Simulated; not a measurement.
## ZnSe (F-43m): V_Se, q = −1

One charge state (−1) of a vacancy in ZnSe (F-43m), run in a cell of 54 host atoms with 1 Se taken out.

Method: plane-wave PAW DFT, r2SCAN and PBEsol; relaxation and single points of a defect supercell at fixed charge in a uniform background.

Most raw output is cut from this account.

## 1. Set-up

The cell holds 53 atoms: 27 Zn and 26 Se. Its edges and angles: a = 12.017 Å, b = 12.017 Å, c = 12.017 Å, α = 60.0°, β = 60.0°, γ = 60.0°. It derives from ZnSe (space group F-43m). Nearest the centre at fractional (0.417, 0.417, 0.417): Zn44 at 2.45 Å, Zn28 at 2.45 Å, Zn32 at 2.45 Å, Zn27 at 2.45 Å, Se33 at 4.01 Å, Se45 at 4.01 Å, Se29 at 4.01 Å, Se16 at 4.01 Å. The cell carries charge −1.

The host's dielectric constants go in as inputs: 7.48 for the electrons alone, 10.54 with the ions, computed on the host (DFPT, PBEsol, on the r2SCAN cell), and a cell off the functional's own equilibrium shifts the ionic part.

The cell's shortest repeat is 12.0 Å.

Spin is on, and the cell's moment is fixed at 1 μB.

## 2. Geometry, r2SCAN

Random displacements of about 0.05 Å break the site symmetry at the start, so that the relaxation can reach a distorted minimum if there is one. Forces are taken at one point at (¼, ¼, ¼). The cell holds 1 electron more than the neutral one, with a uniform background that keeps it neutral on the whole. The electron count is odd, so at least one spin is unpaired; this run locks the moment at 1 μB.

Input file qm1_M1.relax/input.yaml:

```yaml
crystal:
  lattice:
    - [0.0, 8.4973275, 8.4973275]
    - [8.4973275, 0.0, 8.4973275]
    - [8.4973275, 8.4973275, 0.0]
  atoms:
    - { symbol: Zn, position: [0.0, 0.0, 0.0] }
    - { symbol: Se, position: [0.08333333, 0.08333333, 0.08333333] }
    - { symbol: Zn, position: [0.0, 0.0, 0.33333333] }
    - { symbol: Se, position: [0.08333333, 0.08333333, 0.41666667] }
    - { symbol: Zn, position: [0.0, 0.0, 0.66666667] }
    - { symbol: Se, position: [0.08333333, 0.08333333, 0.75] }
    - { symbol: Zn, position: [0.0, 0.33333333, 0.0] }
    - { symbol: Se, position: [0.08333333, 0.41666667, 0.08333333] }
    - { symbol: Zn, position: [0.0, 0.33333333, 0.33333333] }
    - { symbol: Se, position: [0.08333333, 0.41666667, 0.41666667] }
    - { symbol: Zn, position: [0.0, 0.33333333, 0.66666667] }
    - { symbol: Se, position: [0.08333333, 0.41666667, 0.75] }
    - { symbol: Zn, position: [0.0, 0.66666667, 0.0] }
    - { symbol: Se, position: [0.08333333, 0.75, 0.08333333] }
    - { symbol: Zn, position: [0.0, 0.66666667, 0.33333333] }
    - { symbol: Se, position: [0.08333333, 0.75, 0.41666667] }
    - { symbol: Zn, position: [0.0, 0.66666667, 0.66666667] }
    - { symbol: Se, position: [0.08333333, 0.75, 0.75] }
    - { symbol: Zn, position: [0.33333333, 0.0, 0.0] }
    - { symbol: Se, position: [0.41666667, 0.08333333, 0.08333333] }
    - { symbol: Zn, position: [0.33333333, 0.0, 0.33333333] }
    - { symbol: Se, position: [0.41666667, 0.08333333, 0.41666667] }
    - { symbol: Zn, position: [0.33333333, 0.0, 0.66666667] }
    - { symbol: Se, position: [0.41666667, 0.08333333, 0.75] }
    - { symbol: Zn, position: [0.33333333, 0.33333333, 0.0] }
    - { symbol: Se, position: [0.41666667, 0.41666667, 0.08333333] }
    - { symbol: Zn, position: [0.33333333, 0.33333333, 0.33333333] }
    - { symbol: Zn, position: [0.33333333, 0.33333333, 0.66666667] }
    - { symbol: Se, position: [0.41666667, 0.41666667, 0.75] }
    - { symbol: Zn, position: [0.33333333, 0.66666667, 0.0] }
    - { symbol: Se, position: [0.41666667, 0.75, 0.08333333] }
    - { symbol: Zn, position: [0.33333333, 0.66666667, 0.33333333] }
    - { symbol: Se, position: [0.41666667, 0.75, 0.41666667] }
    - { symbol: Zn, position: [0.33333333, 0.66666667, 0.66666667] }
    - { symbol: Se, position: [0.41666667, 0.75, 0.75] }
    - { symbol: Zn, position: [0.66666667, 0.0, 0.0] }
    - { symbol: Se, position: [0.75, 0.08333333, 0.08333333] }
    - { symbol: Zn, position: [0.66666667, 0.0, 0.33333333] }
    - { symbol: Se, position: [0.75, 0.08333333, 0.41666667] }
    - { symbol: Zn, position: [0.66666667, 0.0, 0.66666667] }
    - { symbol: Se, position: [0.75, 0.08333333, 0.75] }
    - { symbol: Zn, position: [0.66666667, 0.33333333, 0.0] }
    - { symbol: Se, position: [0.75, 0.41666667, 0.08333333] }
    - { symbol: Zn, position: [0.66666667, 0.33333333, 0.33333333] }
    - { symbol: Se, position: [0.75, 0.41666667, 0.41666667] }
    - { symbol: Zn, position: [0.66666667, 0.33333333, 0.66666667] }
    - { symbol: Se, position: [0.75, 0.41666667, 0.75] }
    - { symbol: Zn, position: [0.66666667, 0.66666667, 0.0] }
    - { symbol: Se, position: [0.75, 0.75, 0.08333333] }
    - { symbol: Zn, position: [0.66666667, 0.66666667, 0.33333333] }
    - { symbol: Se, position: [0.75, 0.75, 0.41666667] }
    - { symbol: Zn, position: [0.66666667, 0.66666667, 0.66666667] }
    - { symbol: Se, position: [0.75, 0.75, 0.75] }
  host:
    repeats: [3, 3, 3]
    atoms:
      - { symbol: Zn, position: [0.0, 0.0, 0.0] }
      - { symbol: Se, position: [0.25, 0.25, 0.25] }
total_charge: -1
basis:
  ecutwfc: 500
  xc_grid: 2
hamiltonian:
  xc: r2scan
  pseudopotentials: { kind: paw, paw: { folder: soft_1 } }
kpoints:
  mp_grid: { grid: [1, 1, 1], shift: [0.25, 0.25, 0.25] }
magnetization:
  spin_polarized: true
  initial_magnetization: 1
  spin_locking: { lock_magnetization: hard }
scf:
  occupations: { method: fixed }
  max_iter: 100
output:
  forces: true
  charged_corrections:
    epsilon: 7.48
    static_epsilon: 10.54
    defect_position: [0.416667, 0.416667, 0.416667]
relax:
  f_tol: 0.02
  max_steps: 80
  random_displacement: { amplitude: 0.05, seed: 5556 }
checkpoint:
  write: "../qm1_M1.relax.run"
  compress: false
  write_wavefunctions: true
  write_every: 100000
```

Started as:

```
$ dft run input.yaml --threads 6 --pin off --max-ram 37683MiB --backend cuda --events-out ev --progress --plain --runs-dir out
```

It took 44 s on 1 × NVIDIA H100 80GB HBM3 with 6 threads of AMD EPYC 7R13 (Zen 3), shared host; peak memory 3.3 GiB; 79 s of CPU time.

Relaxation path:

```
step  energy less that of the first step (eV)  largest force component (eV/Å)
   1                                   0.0000                          0.7321
   2                                  -0.6702                          0.4250
   3                                  -0.9892                          0.2582
   4                                  -1.0916                          0.1256
   5                                  -1.1196                          0.0584
   6                                  -1.1279                          0.0335
   7                                  -1.1291                          0.0172
   8                                  -1.1298                          0.0180
   9                                  -1.1346                          0.0788
  10                                  -1.1437                          0.2074
  11                                  -1.1742                          0.2221
  12                                  -1.2194                          0.1512
  13                                  -1.2411                          0.1526
  14                                  -1.2557                          0.0443
  15                                  -1.2578                          0.0227
  16                                  -1.2579                          0.0321
  17                                  -1.2589                          0.0123
```

The atoms that moved most (Å, from the sites as typed, ahead of the random displacement, the mean shift of all atoms taken out):

| atom | dx | dy | dz | length |
| --- | --- | --- | --- | --- |
| Zn32 | -0.617 | 0.073 | -0.611 | 0.871 |
| Zn44 | 0.475 | -0.026 | -0.394 | 0.618 |
| Zn28 | -0.365 | -0.016 | 0.444 | 0.575 |
| Zn27 | 0.325 | -0.076 | 0.328 | 0.468 |
| Se33 | -0.126 | -0.134 | -0.126 | 0.223 |
| Se22 | 0.129 | -0.118 | 0.129 | 0.217 |
| Se12 | -0.124 | 0.109 | 0.130 | 0.210 |
| Se43 | 0.128 | 0.111 | -0.122 | 0.208 |

The largest force component ends at 0.0123 eV/Å, within the tolerance of 0.02 eV/Å. The energy fell by 1.26 eV, counted from the randomly displaced start.

Neighbours of the ideal centre at the end:

```
atom  distance (Å)
Zn32         1.762
Zn44         1.967
Zn28         1.996
Zn27         2.148
Se12         3.822
Se22         3.824
Se33         3.831
Se43         3.836
```

## 3. Single point on the relaxed structure

The relaxed structure is kept and the sampling changed to a 2×2×2 shifted mesh. This run also reports how far each state near the gap is spread, and the spin density at the nuclei.

The sampling is now a 2×2×2 shifted mesh.

Input file qm1_M1.point/input.yaml:

```yaml
crystal:
  checkpoint: "../qm1_M1.relax.run"
  host: checkpoint
total_charge: -1
basis:
  ecutwfc: 500
  xc_grid: 2
hamiltonian:
  xc: r2scan
  pseudopotentials: { kind: paw, paw: { folder: soft_1 } }
kpoints:
  mp_grid: { grid: [2, 2, 2], shift: [0.5, 0.5, 0.5] }
magnetization:
  spin_polarized: true
  initial_magnetization: 1
  spin_locking: { lock_magnetization: hard }
scf:
  occupations: { method: fermi_dirac, width: 0.01 }
  max_iter: 100
output:
  forces: true
  eigenvalues: true
  charged_corrections:
    epsilon: 7.48
    static_epsilon: 10.54
    defect_position: [0.416667, 0.416667, 0.416667]
  eigenstates: { localisation: true }
  populations: true
  efg: {}
checkpoint:
  read: "../qm1_M1.relax.run"
  write: "../qm1_M1.point.run"
  compress: false
  write_wavefunctions: false
  write_every: 100000
```

It took 29 s on 1 × NVIDIA H100 80GB HBM3 with 6 threads; peak memory 3.7 GiB; 2.2 min of CPU time.

Under r2SCAN at a 2×2×2 shifted mesh the largest force component on this structure is 0.11 eV/Å, so it isn't at rest in these settings.

States next to the filling edge at the first k-point, on the run's own zero (eigenstates.tsv). The participation number counts the atoms that a state is spread over, of 53; bands count from 0.

| spin | band | energy (eV) | occupation | participation | largest share on | share |
| --- | --- | --- | --- | --- | --- | --- |
| down | 364 | 5.403 | 1.00 | 29.6 | Se43 | 0.07 |
| down | 365 | 5.535 | 1.00 | 38.2 | Se22 | 0.05 |
| down | 366 | 5.537 | 1.00 | 36.2 | Se53 | 0.05 |
| down | 367 | 5.556 | 1.00 | 35.5 | Se33 | 0.08 |
| down | 368 | 5.880 | 1.00 | 36.2 | Se41 | 0.04 |
| down | 369 | 5.884 | 1.00 | 35.8 | Se49 | 0.05 |
| down | 370 | 7.837 | 0.00 | 11.3 | Zn27 | 0.19 |
| down | 371 | 8.579 | 0.00 | 47.3 | Zn32 | 0.05 |
| down | 372 | 8.933 | 0.00 | 16.9 | Zn32 | 0.17 |
| down | 373 | 9.103 | 0.00 | 10.3 | Zn44 | 0.20 |
| down | 374 | 9.179 | 0.00 | 49.1 | Zn25 | 0.03 |
| up | 365 | 5.476 | 1.00 | 40.6 | Se33 | 0.05 |
| up | 366 | 5.523 | 1.00 | 34.6 | Se53 | 0.05 |
| up | 367 | 5.537 | 1.00 | 34.0 | Se33 | 0.07 |
| up | 368 | 5.867 | 1.00 | 35.9 | Se41 | 0.04 |
| up | 369 | 5.875 | 1.00 | 35.5 | Se49 | 0.05 |
| up | 370 | 7.252 | 1.00 | 11.3 | Zn27 | 0.17 |
| up | 371 | 8.526 | 0.00 | 44.3 | Zn32 | 0.06 |
| up | 372 | 8.873 | 0.00 | 19.0 | Zn32 | 0.15 |
| up | 373 | 9.018 | 0.00 | 9.7 | Zn44 | 0.21 |
| up | 374 | 9.166 | 0.00 | 49.1 | Zn25 | 0.03 |
| up | 375 | 9.368 | 0.00 | 23.0 | Zn28 | 0.10 |

Under r2SCAN at the first k-point of a 2×2×2 shifted mesh, the highest filled state is spin up, spread over 11 of 53 atoms, and the lowest empty one, 0.58 eV above it, is spin down, spread over 11 of 53 atoms.

Valence electrons by atom (Löwdin), nearest atoms first, with the excess over far atoms of the same element, which can also hold differences between inequivalent host sites (the log counts sites from 0):

| atom | distance from the centre (Å) | electrons | excess |
| --- | --- | --- | --- |
| Zn32 | 1.76 | 11.124 | 0.407 |
| Zn44 | 1.97 | 11.037 | 0.320 |
| Zn28 | 2.00 | 11.021 | 0.305 |
| Zn27 | 2.15 | 10.991 | 0.274 |
| Se12 | 3.82 | 17.114 | -0.004 |
| Se22 | 3.82 | 17.114 | -0.004 |
| Se33 | 3.83 | 17.108 | -0.011 |
| Se43 | 3.84 | 17.114 | -0.004 |

The largest moments in the atoms' spheres: Zn27 0.07, Zn32 0.07, Zn44 0.07, Zn28 0.06, Se26 0.03, Se29 0.03 μB.

Contact couplings A = (2/3) μ0 ge μB gN μN ρs / (2S h), for each element's most abundant magnetic isotope:

```csv
atom,isotope,distance from the centre (Å),contact spin density (e/Å³),A (MHz)
Zn44,67Zn,1.97,6.38,265.0
Zn28,67Zn,2.00,6.21,258.0
Zn27,67Zn,2.15,6.19,257.2
Zn32,67Zn,1.76,5.71,237.2
Se26,77Se,4.06,1.06,134.6
Se10,77Se,4.05,1.06,134.1
Se29,77Se,4.00,1.03,131.0
Se45,77Se,3.99,1.03,130.9
Se16,77Se,3.94,0.888,112.7
Se31,77Se,3.95,0.887,112.5
```

## 4. Levels and charges at this geometry, PBEsol

PBEsol on the same structure is run to see how far the result rests on the functional, though not on the errors that semilocal functionals share. This run also reports how far each state near the gap is spread, and the spin density at the nuclei.

qm1_M1.pbesol/input.yaml, as its differences from qm1_M1.point/input.yaml of step 3:

```diff
@@ -5,7 +5,7 @@
 basis:
-  ecutwfc: 500
+  ecutwfc: 420
   xc_grid: 2
 hamiltonian:
-  xc: r2scan
-  pseudopotentials: { kind: paw, paw: { folder: soft_1 } }
+  xc: pbesol
+  pseudopotentials: { kind: paw, paw: { folder: soft_1 }, xc_functional: pbe }
 kpoints:
@@ -30,4 +30,3 @@
 checkpoint:
-  read: "../qm1_M1.relax.run"
-  write: "../qm1_M1.point.run"
+  write: "../qm1_M1.pbesol.run"
   compress: false
```

The job ended after 21 s (1 × NVIDIA H100 80GB HBM3 with 6 threads; peak memory 3.1 GiB; 97 s of CPU time).

Under PBEsol at a 2×2×2 shifted mesh the largest force component on this structure is 0.10 eV/Å.

The largest moments in the atoms' spheres: Zn32 0.06, Zn44 0.06, Zn27 0.06, Zn28 0.06, Se29 0.03, Se45 0.03 μB.

Isotropic hyperfine couplings from the contact spin densities (Fermi contact term with core polarisation, no dipolar part), the largest:

```csv
atom,isotope,distance from the centre (Å),contact spin density (e/Å³),A (MHz)
Zn44,67Zn,1.97,5.86,243.2
Zn28,67Zn,2.00,5.66,234.9
Zn32,67Zn,1.76,5.52,229.4
Zn27,67Zn,2.15,5.42,224.9
Se26,77Se,4.06,0.998,126.6
```

From the caveats of place-levels on the r2SCAN run of this state at a 2×2×2 shifted mesh, each cut to its opening words:

- charge −1 (1 μB): flagged: stability check not made

## 5. Summary of results

```yaml
charge: −1
total_moment: 1.00 μB, locked in the input
energy_gained_in_the_first_finished_relaxation_of_this_state_as_set_up: 1.26 eV, from the randomly displaced start
largest_displacement_from_the_ideal_sites_r2scan: 0.87 Å
atoms_nearest_to_the_centre_r2scan: Zn 1.76, Zn 1.97, Zn 2.00, Zn 2.15, Se 3.82, Se 3.82, Se 3.83, Se 3.84 Å
highest_filled_state_at_the_first_k_point_r2scan_2x2x2_shifted_mesh: spin up, spread over 11 of 53 atoms
lowest_empty_state_at_the_first_k_point_r2scan_2x2x2_shifted_mesh: 0.58 eV above it, spin down, spread over 11 of 53 atoms
largest_contact_hyperfine_coupling_r2scan_2x2x2_shifted_mesh: 265 MHz (67Zn, Zn44)
states_at_the_filling_edge_pbesol_2x2x2_shifted_mesh: highest filled above lowest empty
```

**Reading.** At charge −1 the cell relaxes by 1.26 eV from its start (a figure that depends in part on that start) in its first finished relaxation; after the last one (r2SCAN) atoms stand up to 0.87 Å from the ideal sites; at the first k-point (r2SCAN, 2×2×2 shifted mesh) the highest filled state is spread over 11 of 53 atoms and the lowest empty one lies 0.58 eV above it. place-levels (r2SCAN) holds charge −1 at 1 μB, and puts (0/−1) at 2.02 eV above the valence top, with a gap of 1.86 eV. The energy fell by 1.259 eV from the randomly displaced start; against the sites as typed, Zn32 ends farthest off, by 0.87 Å, once the mean shift is taken out. Under r2SCAN at a 2×2×2 shifted mesh the largest force component on this structure is 0.11 eV/Å, so it isn't at rest in these settings. Against a neutral run at the same places, place-levels reads the difference in charge as narrow (1.23 Å where it is widest against the cell, wide from 1.70 Å); the carrier so read can be that of either run. Under PBEsol at a 2×2×2 shifted mesh, the highest filled level lies above the lowest empty one, over k-points or spin channels, under a smearing of 0.01 eV. Keep in mind (r2SCAN results): r2SCAN makes the gap too small and tends to spread out bound carriers; force components of up to 0.11 eV/Å remain in a run at the final settings.

[Logs are printed without paths, hosts, clocks, repeated set-up lines and the standing remarks that a program may print on its own settings, such as how far it seeks lower states.]

[Hosts, paths, dates, database ids (printed as entryN), source tags and the programs' standing remarks are cut or masked in the printed files.]

[A defect's name tells the site on which it was built; relaxed atoms can leave that site.]

[For some hosts the program warned that the k-mesh of the response run may be too coarse for force constants and the static dielectric constant; such warnings are not shown here.]
